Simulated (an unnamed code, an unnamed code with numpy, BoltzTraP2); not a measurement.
# Cs2O: |S| of electrons against n = N_ionised, fitted and tested on a withheld row

System: Cs2O, 2 Cs and 1 O in the cell, space group R-3m. Cell as run: a = 6.874, b = 6.874, c = 6.874 Å, angles 33.9, 33.9, 33.9°, 3 atoms. From the study “What limits the mobility in Cs2O”.

Method: DFT LDA, scalar-relativistic, plane waves, PAW (unnamed code). Settings shared by all rows: cutoff 420 eV. The relaxation-time mobilities include in-scattering, computed again from the inputs after a first pass without it. The continuum model cannot tell whether a carrier traps itself on a few atoms, as holes do in many halides and oxides. Two models stand side by side: the polaron model dresses the carrier and counts polar modes alone, while the relaxation-time model keeps the bare mass and adds acoustic and impurity scattering, so their mobilities need not agree. Hellwarth's formula also reads low where kT is well under the phonon energy, by about 3kT/2ħω. These are closed-form models on parabolic, isotropic bands, good for trends.

Parabolic valleys; elastic rates added, polar scattering with in-scattering (Rode's ladder).

Results; the value marked ? is withheld:

```
n = N_ionised (cm⁻³)  |S| of electrons (μV/K)
            1.000e15                      904
            1.000e16                      706
            1.000e17                        ?
            1.000e18                      325
            1.000e19                      161
            1.000e20                       51
```

**Question.** Fit the rows given and predict the |S| of electrons at n = N_ionised = 1.000e17 cm⁻³.

**Law.** For a non-degenerate semiconductor the Seebeck coefficient moves by (k/e) ln 10 = 198 μV/K for each decade of carriers, a straight line in log10 n. Only rows with |S| over 200 μV/K (a picked bound, near the onset of degeneracy) and past any maximum of |S| are used. In symbols, S = c0 + c1 log10 n, with |S| of electrons in μV/K.

**Fit.** Least squares on 3 rows: the means are 16.3333 for log10 n and 645 for the value; the sums about the means are Sxx = 4.66667 and Sxy = -899. So c1 = Sxy/Sxx = -192.64 and c0 = 645 − c1 × 16.3333 = 3791.5.

```
n = N_ionised (cm⁻³)  log10 n  computed    fit  computed − fit
            1.000e15       15       904  901.9             2.1
            1.000e16       16       706  709.3            -3.3
            1.000e18       18       325  324.0             1.0
```

The slope is -193 μV/K a decade, 97 % of the non-degenerate 198.

**Prediction.** At n = N_ionised = 1.000e17 cm⁻³, log10 n = 17, so the law predicts 516.6 μV/K. The computed value is 511 μV/K, 5.6 below the prediction (1.1 % of it). The row lies between fitted rows, so this is an interpolation.

Measured cost of this study's runs, whether or not they are used above (LDA, Cs2O, 3 atoms), all on 2 threads of Arm Neoverse V2, shared host:

| program | run | k-mesh | cutoff | dense mesh | runs | wall time |
| --- | --- | --- | --- | --- | --- | --- |
| unnamed code | SCF | 6×6×6 | 420 eV | – | 2 | 1.9 to 3.2 s each |
| unnamed code | cell relaxation | 9×9×9 | 420 eV | – | 3 | 7.2 to 42 s each |
| unnamed code | SCF | 9×9×9 | 420 eV | – | 2 | 3.1 to 13 s each |
| unnamed code | SCF, dense-mesh levels and bands, from a saved state | 9×9×9 | 420 eV | 18×18×18 | 1 | 18 s |
| unnamed code | SCF and states at listed k-points, from a saved state | 9×9×9 | 420 eV | – | 1 | 7.4 s |
| BoltzTraP2 | BoltzTraP2 interpolation and integration | – | – | 18×18×18 | 1 | 5.2 s |
| unnamed code | relaxation of atoms and states at listed k-points | 6×6×6 | 420 eV | – | 6 | 5.8 to 12 s each |
| unnamed code | DFPT phonons | 9×9×9 | 420 eV | – | 1 | 2.9 min |

[Launcher and loader lines and one remark on files are left out of these logs.]

[Logs are printed without paths, hosts, clocks, repeated set-up lines and the standing remarks that a program may print on its own settings, such as how far it seeks lower states.]

[Hosts, paths, dates, database ids (printed as entryN), source tags and the programs' standing remarks are cut or masked in the printed files.]
